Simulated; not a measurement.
# The self-interstitial O_i (6-fold void) in SiO2 (P3_221) at charge 0

One charge state (0) of a self-interstitial in SiO2 (P3_221), run in a cell of 72 host atoms with 1 O put in.

Main program and level: unnamed code; plane-wave PAW DFT, PBEsol; relaxation and single points of a defect supercell.

### 1. Starting point

The cell holds 73 atoms: 24 Si and 49 O. Its edges and angles: a = 9.896 Å, b = 9.896 Å, c = 10.882 Å, α = 90.0°, β = 90.0°, γ = 120.0°. It derives from SiO2 (space group P3_221). Nearest the centre at fractional (0.463, 0.173, 0.405): O73 at 0.00 Å, O9 at 2.18 Å, Si3 at 2.18 Å, O17 at 2.19 Å, O40 at 2.19 Å, O23 at 2.19 Å, O7 at 2.37 Å, O43 at 2.63 Å.

The host's dielectric constants go in as inputs: (2.49, 2.49, 2.52) for the electrons alone, (4.62, 4.62, 4.85) with the ions, from a response run on this crystal (DFPT, PBEsol) at that run's own cell.

The cell's shortest repeat is 9.9 Å.

### 2. Relaxation, PBEsol

Each atom starts 0.05 Å or so off its site in a random direction. Forces are taken at one point at (¼, ¼, ¼).

The input, q0.relax/input.yaml:

```yaml
crystal:
  lattice:
    - [9.89597334, 0.0, 0.0]
    - [-4.94798667, 8.57016431, 0.0]
    - [0.0, 0.0, 10.88247842]
  atoms:
    - { symbol: Si, position: [0.0, 0.23518716, 0.16666667] }
    - { symbol: Si, position: [0.26481284, 0.26481284, 0.0] }
    - { symbol: Si, position: [0.23518716, 0.0, 0.33333333] }
    - { symbol: O, position: [0.0728039, 0.36653248, 0.27390324] }
    - { symbol: O, position: [0.29372858, 0.4271961, 0.44056991] }
    - { symbol: O, position: [0.13346752, 0.20627142, 0.10723658] }
    - { symbol: O, position: [0.20627142, 0.13346752, 0.39276342] }
    - { symbol: O, position: [0.4271961, 0.29372858, 0.05943009] }
    - { symbol: O, position: [0.36653248, 0.0728039, 0.22609676] }
    - { symbol: Si, position: [0.0, 0.23518716, 0.66666667] }
    - { symbol: Si, position: [0.26481284, 0.26481284, 0.5] }
    - { symbol: Si, position: [0.23518716, 0.0, 0.83333333] }
    - { symbol: O, position: [0.0728039, 0.36653248, 0.77390324] }
    - { symbol: O, position: [0.29372858, 0.4271961, 0.94056991] }
    - { symbol: O, position: [0.13346752, 0.20627142, 0.60723658] }
    - { symbol: O, position: [0.20627142, 0.13346752, 0.89276342] }
    - { symbol: O, position: [0.4271961, 0.29372858, 0.55943009] }
    - { symbol: O, position: [0.36653248, 0.0728039, 0.72609676] }
    - { symbol: Si, position: [0.0, 0.73518716, 0.16666667] }
    - { symbol: Si, position: [0.26481284, 0.76481284, 0.0] }
    - { symbol: Si, position: [0.23518716, 0.5, 0.33333333] }
    - { symbol: O, position: [0.0728039, 0.86653248, 0.27390324] }
    - { symbol: O, position: [0.29372858, 0.9271961, 0.44056991] }
    - { symbol: O, position: [0.13346752, 0.70627142, 0.10723658] }
    - { symbol: O, position: [0.20627142, 0.63346752, 0.39276342] }
    - { symbol: O, position: [0.4271961, 0.79372858, 0.05943009] }
    - { symbol: O, position: [0.36653248, 0.5728039, 0.22609676] }
    - { symbol: Si, position: [0.0, 0.73518716, 0.66666667] }
    - { symbol: Si, position: [0.26481284, 0.76481284, 0.5] }
    - { symbol: Si, position: [0.23518716, 0.5, 0.83333333] }
    - { symbol: O, position: [0.0728039, 0.86653248, 0.77390324] }
    - { symbol: O, position: [0.29372858, 0.9271961, 0.94056991] }
    - { symbol: O, position: [0.13346752, 0.70627142, 0.60723658] }
    - { symbol: O, position: [0.20627142, 0.63346752, 0.89276342] }
    - { symbol: O, position: [0.4271961, 0.79372858, 0.55943009] }
    - { symbol: O, position: [0.36653248, 0.5728039, 0.72609676] }
    - { symbol: Si, position: [0.5, 0.23518716, 0.16666667] }
    - { symbol: Si, position: [0.76481284, 0.26481284, 0.0] }
    - { symbol: Si, position: [0.73518716, 0.0, 0.33333333] }
    - { symbol: O, position: [0.5728039, 0.36653248, 0.27390324] }
    - { symbol: O, position: [0.79372858, 0.4271961, 0.44056991] }
    - { symbol: O, position: [0.63346752, 0.20627142, 0.10723658] }
    - { symbol: O, position: [0.70627142, 0.13346752, 0.39276342] }
    - { symbol: O, position: [0.9271961, 0.29372858, 0.05943009] }
    - { symbol: O, position: [0.86653248, 0.0728039, 0.22609676] }
    - { symbol: Si, position: [0.5, 0.23518716, 0.66666667] }
    - { symbol: Si, position: [0.76481284, 0.26481284, 0.5] }
    - { symbol: Si, position: [0.73518716, 0.0, 0.83333333] }
    - { symbol: O, position: [0.5728039, 0.36653248, 0.77390324] }
    - { symbol: O, position: [0.79372858, 0.4271961, 0.94056991] }
    - { symbol: O, position: [0.63346752, 0.20627142, 0.60723658] }
    - { symbol: O, position: [0.70627142, 0.13346752, 0.89276342] }
    - { symbol: O, position: [0.9271961, 0.29372858, 0.55943009] }
    - { symbol: O, position: [0.86653248, 0.0728039, 0.72609676] }
    - { symbol: Si, position: [0.5, 0.73518716, 0.16666667] }
    - { symbol: Si, position: [0.76481284, 0.76481284, 0.0] }
    - { symbol: Si, position: [0.73518716, 0.5, 0.33333333] }
    - { symbol: O, position: [0.5728039, 0.86653248, 0.27390324] }
    - { symbol: O, position: [0.79372858, 0.9271961, 0.44056991] }
    - { symbol: O, position: [0.63346752, 0.70627142, 0.10723658] }
    - { symbol: O, position: [0.70627142, 0.63346752, 0.39276342] }
    - { symbol: O, position: [0.9271961, 0.79372858, 0.05943009] }
    - { symbol: O, position: [0.86653248, 0.5728039, 0.22609676] }
    - { symbol: Si, position: [0.5, 0.73518716, 0.66666667] }
    - { symbol: Si, position: [0.76481284, 0.76481284, 0.5] }
    - { symbol: Si, position: [0.73518716, 0.5, 0.83333333] }
    - { symbol: O, position: [0.5728039, 0.86653248, 0.77390324] }
    - { symbol: O, position: [0.79372858, 0.9271961, 0.94056991] }
    - { symbol: O, position: [0.63346752, 0.70627142, 0.60723658] }
    - { symbol: O, position: [0.70627142, 0.63346752, 0.89276342] }
    - { symbol: O, position: [0.9271961, 0.79372858, 0.55943009] }
    - { symbol: O, position: [0.86653248, 0.5728039, 0.72609676] }
    - { symbol: O, position: [0.462931, 0.173328, 0.405135] }
  host:
    repeats: [2, 2, 2]
    atoms:
      - { symbol: Si, position: [0.0, 0.47037431, 0.33333333] }
      - { symbol: Si, position: [0.52962569, 0.52962569, 0.0] }
      # ... 7 more atoms of the perfect host
basis:
  ecutwfc: 420
  xc_grid: 2
hamiltonian:
  xc: pbesol
kpoints:
  mp_grid: { grid: [1, 1, 1], shift: [0.25, 0.25, 0.25] }
scf:
  occupations: { method: fixed }
  max_iter: 60
output:
  forces: true
  charged_corrections:
    epsilon: [2.49, 2.49, 2.52]
    static_epsilon: [4.62, 4.62, 4.85]
    defect_position: [0.462931, 0.173328, 0.405135]
relax:
  f_tol: 0.02
  max_steps: 80
  random_displacement: { amplitude: 0.05, seed: 2745 }
checkpoint:
  write: "../q0.relax.run"
  compress: false
  write_wavefunctions: true
  write_every: 100000
```

Run with:

```sh
$ dft run input.yaml --threads 8 --pin off --max-ram 22609MiB --backend cpu --events-out ev --progress --plain --runs-dir out
```

Numbers of over 12 decimals in the logs are rounded to 6 here.

The log of the run:

```text
[... repeated set-up lines and file paths are left out, and long positions are rounded to six places ...]
Engine: dft, aarch64-unknown-linux-gnu
Pseudopotentials: kind: paw
Pseudopotential: Si, paw, valence charge 4, recommended cutoff 420 eV (normal), Si.paw
Pseudopotential: O, paw, valence charge 6, recommended cutoff 420 eV (normal), O.paw
Functional definition: PBEsol
  exchange = pbesol_x
  correlation = pbesol_c
Crystal: 73 atoms, lattice volume = 922.944 Å³
Basis set: ecut = 420 eV, 18049 PW (Γ), exchange–correlation on 144×144×150 points (8 copies of the dense FFT grid, shifted against one another)
Bands: 268, of which v1, the nominal top of the filled ones, is band 195 counted from 1 (194 counted from 0)
Symmetry: 1 space group operations
k-points: 1
Non-local potential: Si, projectors of the file, l = 0: 2, l = 1: 2, l = 2: 2
Non-local potential: O, projectors of the file, l = 0: 2, l = 1: 2, l = 2: 1
PAW form: soft (Blöchl's): semilocal exchange-correlation on the pseudo side does not see the compensation charge
PAW frozen core: Si, regenerated for the run's functional, and the local potential with it (the file was generated under x = pbe(κ = 0.804, μ = 0.219515), c = pbe(β = 0.066725))
PAW frozen core: O, regenerated for the run's functional, and the local potential with it (the file was generated under x = pbe(κ = 0.804, μ = 0.219515), c = pbe(β = 0.066725))
PAW one-centre angular grid: Si, 110 points (default); XC on 64 Gauss nodes
PAW one-centre angular grid: O, 110 points (default); XC on 64 Gauss nodes
Initial density: superposition of atomic densities (neutral atoms: chi_scale 0, normalization atom), corrected by the library's trained network
Initial wavefunctions: pseudopotential atomic-orbital guess
Functional: x = pbesol(κ = 0.804, μ = 0.123457), c = pbesol(β = 0.046)
SCF iter   1: F=—  HF=-42469.390643 eV  |F-HF|=—  |Δ(HF+E_count)|=         —  Δρ=2.31e-2  dr2=2.40e0  ethr=1.77e-3  ⟨swp⟩=4.0  Hψ=970  notcnv=0  defer=71
preconditioner: auto → Resta (q_TF=auto, 2.363 Å⁻¹)  ε∞=3.1  [insulator: Δε(μ)=0.068 eV  Ē_g=16.538 eV  n_scr=212 (ndim 8)  ℏωp=24.1 eV  f_vac=0.117  ε∞_Penn≈3.1]
SCF iter   2: F=—  HF=-42469.807912 eV  |F-HF|=—  |Δ(HF+E_count)|=   4.17e-1  Δρ=3.71e-2  dr2=4.62e0  ethr=6.17e-4  ⟨swp⟩=2.0  Hψ=425  notcnv=0  defer=71
SCF iter   3: F=—  HF=-42469.156802 eV  |F-HF|=—  |Δ(HF+E_count)|=   6.51e-1  Δρ=2.99e-2  dr2=2.77e0  ethr=6.17e-4  ⟨swp⟩=2.0  Hψ=348  notcnv=0  defer=70
SCF iter   4: F=—  HF=-42469.320603 eV  |F-HF|=—  |Δ(HF+E_count)|=   1.64e-1  Δρ=2.53e-2  dr2=1.83e0  ethr=6.17e-4  ⟨swp⟩=2.0  Hψ=348  notcnv=0  defer=68
SCF iter   5: F=—  HF=-42469.379656 eV  |F-HF|=—  |Δ(HF+E_count)|=   5.91e-2  Δρ=2.57e-2  dr2=2.04e0  ethr=4.69e-4  ⟨swp⟩=2.0  Hψ=277  notcnv=0  defer=68
SCF iter   6: F=—  HF=-42469.253923 eV  |F-HF|=—  |Δ(HF+E_count)|=   1.26e-1  Δρ=2.36e-2  dr2=1.72e0  ethr=4.69e-4  ⟨swp⟩=2.0  Hψ=201  notcnv=0  defer=68
SCF iter   7: F=—  HF=-42469.041785 eV  |F-HF|=—  |Δ(HF+E_count)|=   2.12e-1  Δρ=1.99e-2  dr2=1.17e0  ethr=4.42e-4  ⟨swp⟩=2.0  Hψ=201  notcnv=0  defer=68
SCF iter   8: F=—  HF=-42469.178200 eV  |F-HF|=—  |Δ(HF+E_count)|=   1.36e-1  Δρ=2.98e-2  dr2=2.74e0  ethr=2.99e-4  ⟨swp⟩=2.0  Hψ=424  notcnv=0  defer=68  recentre
SCF iter   9: F=—  HF=-42468.989875 eV  |F-HF|=—  |Δ(HF+E_count)|=   1.88e-1  Δρ=2.09e-2  dr2=1.02e0  ethr=2.99e-4  ⟨swp⟩=2.0  Hψ=201  notcnv=0  defer=68
SCF iter  10: F=—  HF=-42469.013665 eV  |F-HF|=—  |Δ(HF+E_count)|=   2.38e-2  Δρ=2.76e-2  dr2=2.41e0  ethr=2.62e-4  ⟨swp⟩=1.0  Hψ=200  notcnv=0  defer=68  recentre
SCF iter  11: F=—  HF=-42469.019877 eV  |F-HF|=—  |Δ(HF+E_count)|=   6.21e-3  Δρ=2.77e-2  dr2=2.42e0  ethr=2.62e-4  ⟨swp⟩=1.0  Hψ=200  notcnv=0  defer=68
SCF iter  12: F=—  HF=-42469.001099 eV  |F-HF|=—  |Δ(HF+E_count)|=   1.88e-2  Δρ=2.07e-2  dr2=1.02e0  ethr=2.62e-4  ⟨swp⟩=1.0  Hψ=200  notcnv=0  defer=68
SCF iter  13: F=—  HF=-42469.011411 eV  |F-HF|=—  |Δ(HF+E_count)|=   1.03e-2  Δρ=2.72e-2  dr2=2.28e0  ethr=2.62e-4  ⟨swp⟩=1.0  Hψ=200  notcnv=0  defer=68
SCF iter  14: F=—  HF=-42469.001954 eV  |F-HF|=—  |Δ(HF+E_count)|=   9.46e-3  Δρ=2.06e-2  dr2=1.02e0  ethr=2.62e-4  ⟨swp⟩=1.0  Hψ=200  notcnv=0  defer=68
SCF iter  15: F=—  HF=-42468.998109 eV  |F-HF|=—  |Δ(HF+E_count)|=   3.85e-3  Δρ=2.01e-2  dr2=9.95e-1  ethr=2.62e-4  ⟨swp⟩=1.0  Hψ=200  notcnv=0  defer=68
SCF iter  16: F=—  HF=-42468.989996 eV  |F-HF|=—  |Δ(HF+E_count)|=   8.11e-3  Δρ=2.51e-2  dr2=1.83e0  ethr=2.55e-4  ⟨swp⟩=1.0  Hψ=200  notcnv=0  defer=68
SCF iter  17: F=—  HF=-42468.988333 eV  |F-HF|=—  |Δ(HF+E_count)|=   1.66e-3  Δρ=1.85e-2  dr2=8.99e-1  ethr=2.55e-4  ⟨swp⟩=1.0  Hψ=200  notcnv=0  defer=68
SCF iter  18: F=—  HF=-42468.985681 eV  |F-HF|=—  |Δ(HF+E_count)|=   2.65e-3  Δρ=1.53e-2  dr2=5.46e-1  ethr=2.31e-4  ⟨swp⟩=1.0  Hψ=200  notcnv=0  defer=68
SCF iter  19: F=—  HF=-42468.999302 eV  |F-HF|=—  |Δ(HF+E_count)|=   1.36e-2  Δρ=2.72e-2  dr2=2.30e0  ethr=1.40e-4  ⟨swp⟩=1.0  Hψ=200  notcnv=0  defer=68  recentre
SCF iter  20: F=—  HF=-42468.996095 eV  |F-HF|=—  |Δ(HF+E_count)|=   3.21e-3  Δρ=2.27e-2  dr2=1.22e0  ethr=1.40e-4  ⟨swp⟩=1.0  Hψ=276  notcnv=0  defer=68
SCF iter  21: F=—  HF=-42468.990215 eV  |F-HF|=—  |Δ(HF+E_count)|=   5.88e-3  Δρ=2.18e-2  dr2=1.12e0  ethr=1.40e-4  ⟨swp⟩=1.0  Hψ=200  notcnv=0  defer=68
SCF iter  22: F=—  HF=-42468.987797 eV  |F-HF|=—  |Δ(HF+E_count)|=   2.42e-3  Δρ=2.04e-2  dr2=9.77e-1  ethr=1.40e-4  ⟨swp⟩=1.0  Hψ=200  notcnv=0  defer=68
SCF iter  23: F=—  HF=-42468.987086 eV  |F-HF|=—  |Δ(HF+E_count)|=   7.11e-4  Δρ=2.02e-2  dr2=9.62e-1  ethr=1.40e-4  ⟨swp⟩=1.0  Hψ=200  notcnv=0  defer=68
SCF iter  24: F=—  HF=-42468.987276 eV  |F-HF|=—  |Δ(HF+E_count)|=   1.89e-4  Δρ=2.10e-2  dr2=1.05e0  ethr=1.40e-4  ⟨swp⟩=1.0  Hψ=200  notcnv=0  defer=68
SCF iter  25: F=—  HF=-42468.989100 eV  |F-HF|=—  |Δ(HF+E_count)|=   1.82e-3  Δρ=2.11e-2  dr2=1.04e0  ethr=1.40e-4  ⟨swp⟩=1.0  Hψ=200  notcnv=0  defer=68
SCF iter  26: F=—  HF=-42468.988559 eV  |F-HF|=—  |Δ(HF+E_count)|=   5.41e-4  Δρ=2.21e-2  dr2=1.19e0  ethr=1.40e-4  ⟨swp⟩=1.0  Hψ=200  notcnv=0  defer=68
SCF iter  27: F=—  HF=-42468.987071 eV  |F-HF|=—  |Δ(HF+E_count)|=   1.49e-3  Δρ=1.94e-2  dr2=8.83e-1  ethr=1.40e-4  ⟨swp⟩=1.0  Hψ=200  notcnv=0  defer=68
SCF iter  28: F=—  HF=-42468.989769 eV  |F-HF|=—  |Δ(HF+E_count)|=   2.70e-3  Δρ=2.44e-2  dr2=1.65e0  ethr=1.40e-4  ⟨swp⟩=1.0  Hψ=200  notcnv=0  defer=68
SCF iter  29: F=—  HF=-42468.986700 eV  |F-HF|=—  |Δ(HF+E_count)|=   3.07e-3  Δρ=2.13e-2  dr2=1.21e0  ethr=1.40e-4  ⟨swp⟩=1.0  Hψ=200  notcnv=0  defer=68
[...]
relax step  10: F+E_penalty+E_count = -42473.80932762 eV  Δ(F+E_penalty+E_count) = -2.582e-2 eV  max|allowed force component| = 1.897e-1 eV/Å  Δτ_max = 0.0985 Å  (6 SCF iters, dr2 threshold 3.84e-5 eV, accepted)
relax step  11: F+E_penalty+E_count = -42473.82587206 eV  Δ(F+E_penalty+E_count) = -1.654e-2 eV  max|allowed force component| = 3.067e-1 eV/Å  Δτ_max = 0.1004 Å  (6 SCF iters, dr2 threshold 1.72e-5 eV, accepted)
relax step  12: F+E_penalty+E_count = -42473.84177907 eV  Δ(F+E_penalty+E_count) = -1.591e-2 eV  max|allowed force component| = 2.521e-1 eV/Å  Δτ_max = 0.0390 Å  (5 SCF iters, dr2 threshold 4.49e-5 eV, accepted)
relax step  13: F+E_penalty+E_count = -42473.88644315 eV  Δ(F+E_penalty+E_count) = -4.466e-2 eV  max|allowed force component| = 6.935e-1 eV/Å  Δτ_max = 0.1201 Å  (6 SCF iters, dr2 threshold 4.29e-5 eV, accepted)
relax step  14: F+E_penalty+E_count = -42474.00039333 eV  Δ(F+E_penalty+E_count) = -1.140e-1 eV  max|allowed force component| = 1.145e0 eV/Å  Δτ_max = 0.1951 Å  (6 SCF iters, dr2 threshold 1.00e-4 eV, accepted)
relax step  15: F+E_penalty+E_count = -42474.02589744 eV  Δ(F+E_penalty+E_count) = -2.550e-2 eV  max|allowed force component| = 1.500e0 eV/Å  Δτ_max = 0.1952 Å  (6 SCF iters, dr2 threshold 1.00e-4 eV, accepted)
relax step  16: F+E_penalty+E_count = -42474.37689449 eV  Δ(F+E_penalty+E_count) = -3.510e-1 eV  max|allowed force component| = 1.209e0 eV/Å  Δτ_max = 0.2000 Å  (6 SCF iters, dr2 threshold 1.00e-4 eV, accepted)
relax step  17: F+E_penalty+E_count = -42474.54878583 eV  Δ(F+E_penalty+E_count) = -1.719e-1 eV  max|allowed force component| = 7.832e-1 eV/Å  Δτ_max = 0.2000 Å  (6 SCF iters, dr2 threshold 1.00e-4 eV, accepted)
relax step  18: F+E_penalty+E_count = -42474.66274676 eV  Δ(F+E_penalty+E_count) = -1.140e-1 eV  max|allowed force component| = 1.812e0 eV/Å  Δτ_max = 0.2000 Å  (6 SCF iters, dr2 threshold 1.00e-4 eV, accepted)
relax step  19: F+E_penalty+E_count = -42474.36378836 eV  Δ(F+E_penalty+E_count) = +2.990e-1 eV  max|allowed force component| = 2.789e0 eV/Å  Δτ_max = 0.1924 Å  (7 SCF iters, dr2 threshold 1.00e-4 eV, rejected (line search))
relax step  20: F+E_penalty+E_count = -42474.84396859 eV  Δ(F+E_penalty+E_count) = -1.812e-1 eV  max|allowed force component| = 1.338e0 eV/Å  Δτ_max = 0.0962 Å  (10 SCF iters, accepted)
relax step  21: F+E_penalty+E_count = -42474.97815615 eV  Δ(F+E_penalty+E_count) = -1.342e-1 eV  max|allowed force component| = 6.745e-1 eV/Å  Δτ_max = 0.1000 Å  (5 SCF iters, dr2 threshold 1.00e-4 eV, accepted)
relax step  22: F+E_penalty+E_count = -42475.04747708 eV  Δ(F+E_penalty+E_count) = -6.932e-2 eV  max|allowed force component| = 9.010e-2 eV/Å  Δτ_max = 0.1221 Å  (6 SCF iters, dr2 threshold 1.00e-4 eV, accepted)
relax step  23: F+E_penalty+E_count = -42475.05131644 eV  Δ(F+E_penalty+E_count) = -3.839e-3 eV  max|allowed force component| = 7.441e-2 eV/Å  Δτ_max = 0.0445 Å  (7 SCF iters, dr2 threshold 5.07e-7 eV, accepted)
SCF iter   1: F=—  HF=-42475.054653 eV  |F-HF|=—  |Δ(HF+E_count)|=         —  Δρ=1.14e-3  dr2=4.48e-3  ethr=1.13e-5  ⟨swp⟩=5.0  Hψ=593  notcnv=0  defer=71
SCF iter   2: F=—  HF=-42475.053815 eV  |F-HF|=—  |Δ(HF+E_count)|=   8.38e-4  Δρ=5.91e-4  dr2=1.30e-3  ethr=1.15e-6  ⟨swp⟩=2.0  Hψ=278  notcnv=0  defer=71
SCF iter   3: F=—  HF=-42475.053598 eV  |F-HF|=—  |Δ(HF+E_count)|=   2.16e-4  Δρ=2.31e-4  dr2=3.70e-4  ethr=3.32e-7  ⟨swp⟩=2.0  Hψ=398  notcnv=0  defer=67
SCF iter   4: F=—  HF=-42475.053506 eV  |F-HF|=—  |Δ(HF+E_count)|=   9.28e-5  Δρ=4.55e-5  dr2=1.05e-5  ethr=9.48e-8  ⟨swp⟩=2.0  Hψ=398  notcnv=0  defer=66
SCF iter   5: F=—  HF=-42475.052355 eV  |F-HF|=—  |Δ(HF+E_count)|=   1.15e-3  Δρ=2.17e-5  dr2=3.40e-6  ethr=2.70e-9  ⟨swp⟩=2.0  Hψ=397  notcnv=0  defer=66
SCF iter   6: F=—  HF=-42475.052355 eV  |F-HF|=—  |Δ(HF+E_count)|=   2.99e-7  Δρ=5.46e-6  dr2=2.45e-7  ethr=8.72e-10  ⟨swp⟩=2.0  Hψ=397  notcnv=0  defer=66
SCF iter   7: F=-42475.052355 eV  HF=-42475.052355 eV  |F-HF|=3.55e-8  |Δ(HF+E_count)|=   1.15e-7  Δρ=1.96e-6  dr2=3.22e-8  ethr=2.56e-11  ⟨swp⟩=4.0  Hψ=800  notcnv=0
SCF 24 converged in 7 iterations: F = -42475.052355 eV  dr2 = 3.22e-8
relax step  24: F+E_penalty+E_count = -42475.05235471 eV  Δ(F+E_penalty+E_count) = -1.038e-3 eV  max|allowed force component| = 1.829e-2 eV/Å  Δτ_max = 0.0128 Å  (7 SCF iters, accepted)
NSCF: frozen V_eff on 1 k-points
the band table was solved once a step of the walk had ended and its energy, with any forces and stress, was formed, with the checks that follow a solve (1347 applications of the Hamiltonian). They found nothing against the state; [...]
SCF converged after 7 iterations
Free energy (F): -42475.052355 eV
Harris-Foulkes:  -42475.052355 eV  (|F-HF|=3.55e-8)
Internal energy: -42475.052355 eV  (E = F + TS)
E sigma→0 (E₀):  -42475.052355 eV
Fermi energy:    3.169852 eV
--- Per-component energies (eV) ---
  E_band       = -1720.096466
  E_kinetic    = 9792.698334
  E_local      = -23978.126329  (includes V_loc(G=0)·N_el)
  E_nonlocal   = 2952.530072
  E_hartree    = 8561.159719
  E_xc         = -4908.863369
  E_vxc        = -5739.976898  (∫ρ·V_xc dr)
  E_paw        = -19491.644130  (= ΣΔE_a)
  E_vpaw       = -1869.666756  (= ΣTr[D̂ρ^β])
  E_aug_tail   = 0.126572  (compensation charges beyond the density's cutoff)
  E_ewald      = -15405.419787
  E_core_change = 2.486563  (= ΣΔE_core)
  E_smearing   = -0.000000  (= −TS)
  E_closure    = 0.000000  (closes the sum)
  Σ components = -42475.052355   (vs F -42475.052355, Δ=0.00e0)
--- Forces (eV/Å), atoms counted from 1 ---
  atom   1  Si    -0.00155710    -0.00404287    -0.00688936
  atom   2  Si    -0.00180579    -0.00318250     0.00199913
  atom   3  Si     0.00354774    -0.00349533    -0.00159227
  [... 3 atoms left out ...]
  atom   7  O     -0.00831334    -0.00110538     0.00011829
  [... 1 atom left out ...]
  atom   9  O      0.00099522     0.00442082    -0.00052713
  [... 7 atoms left out ...]
  atom  17  O     -0.00382940    -0.00470542     0.00758917
  [... 5 atoms left out ...]
  atom  23  O      0.00222928    -0.00423742     0.00397046
  [... 13 atoms left out ...]
  atom  37  Si     0.00585356    -0.00064934     0.01463353
  [... 2 atoms left out ...]
  atom  40  O     -0.00097941    -0.00098611    -0.00100223
  [... 2 atoms left out ...]
  atom  43  O      0.00387496    -0.00149181    -0.00037172
  [... 7 atoms left out ...]
  atom  51  O      0.00681260    -0.00099872     0.00036613
  [... 21 atoms left out ...]
  atom  73  O     -0.00907754     0.00175855    -0.00096824
  max |Σ_I F_I| component: 4.99e-5 eV/Å
--- Band table (eV) ---
  k-point 0: bands = ["-18.3755", "-16.7318", "-16.5925", "-16.5480", [... 260 left out ...] "14.0682", "14.1458", "14.1708", "14.2198"]
--- Relaxed structure (24 steps of the walk, 23 accepted, 0 SCFs on fresh bases) ---
  F+E_penalty+E_count = -42475.05235471 eV   max|allowed force component| = 1.829e-2 eV/Å
  atoms:
    - { symbol: Si, position: [0.003656, 0.232017, 0.165231] }
    - { symbol: Si, position: [0.267352, 0.263972, -0.002873] }
    - { symbol: Si, position: [0.229121, -0.003025, 0.324690] }
    [... 3 atoms left out ...]
    - { symbol: O, position: [0.182635, 0.125664, 0.370377] }
    [... 1 atom left out ...]
    - { symbol: O, position: [0.365867, 0.069818, 0.221291] }
    [... 7 atoms left out ...]
    - { symbol: O, position: [0.483460, 0.360068, 0.610005] }
    [... 5 atoms left out ...]
    - { symbol: O, position: [0.285191, 0.930060, 0.438393] }
    [... 13 atoms left out ...]
    - { symbol: Si, position: [0.501407, 0.231515, 0.161338] }
    [... 2 atoms left out ...]
    - { symbol: O, position: [0.573131, 0.362933, 0.267794] }
    [... 2 atoms left out ...]
    - { symbol: O, position: [0.705138, 0.128678, 0.392746] }
    [... 7 atoms left out ...]
    - { symbol: O, position: [0.639887, 0.201833, 0.611550] }
    [... 21 atoms left out ...]
    - { symbol: O, position: [0.415207, 0.261080, 0.501084] }
```

It took 6.1 min on 8 threads of Arm Neoverse V2, shared host; peak memory 1.6 GiB; 25 min of CPU time.

(Part 1 of 2 ends here.)

[Logs are printed without paths, hosts, clocks, repeated set-up lines and the standing remarks that a program may print on its own settings, such as how far it seeks lower states.]

[Hosts, paths, dates, database ids (printed as entryN), source tags and the programs' standing remarks are cut or masked in the printed files.]

[A defect's name tells the site on which it was built; relaxed atoms can leave that site.]

[For some hosts the program warned that the k-mesh of the response run may be too coarse for force constants and the static dielectric constant; such warnings are not shown here.]
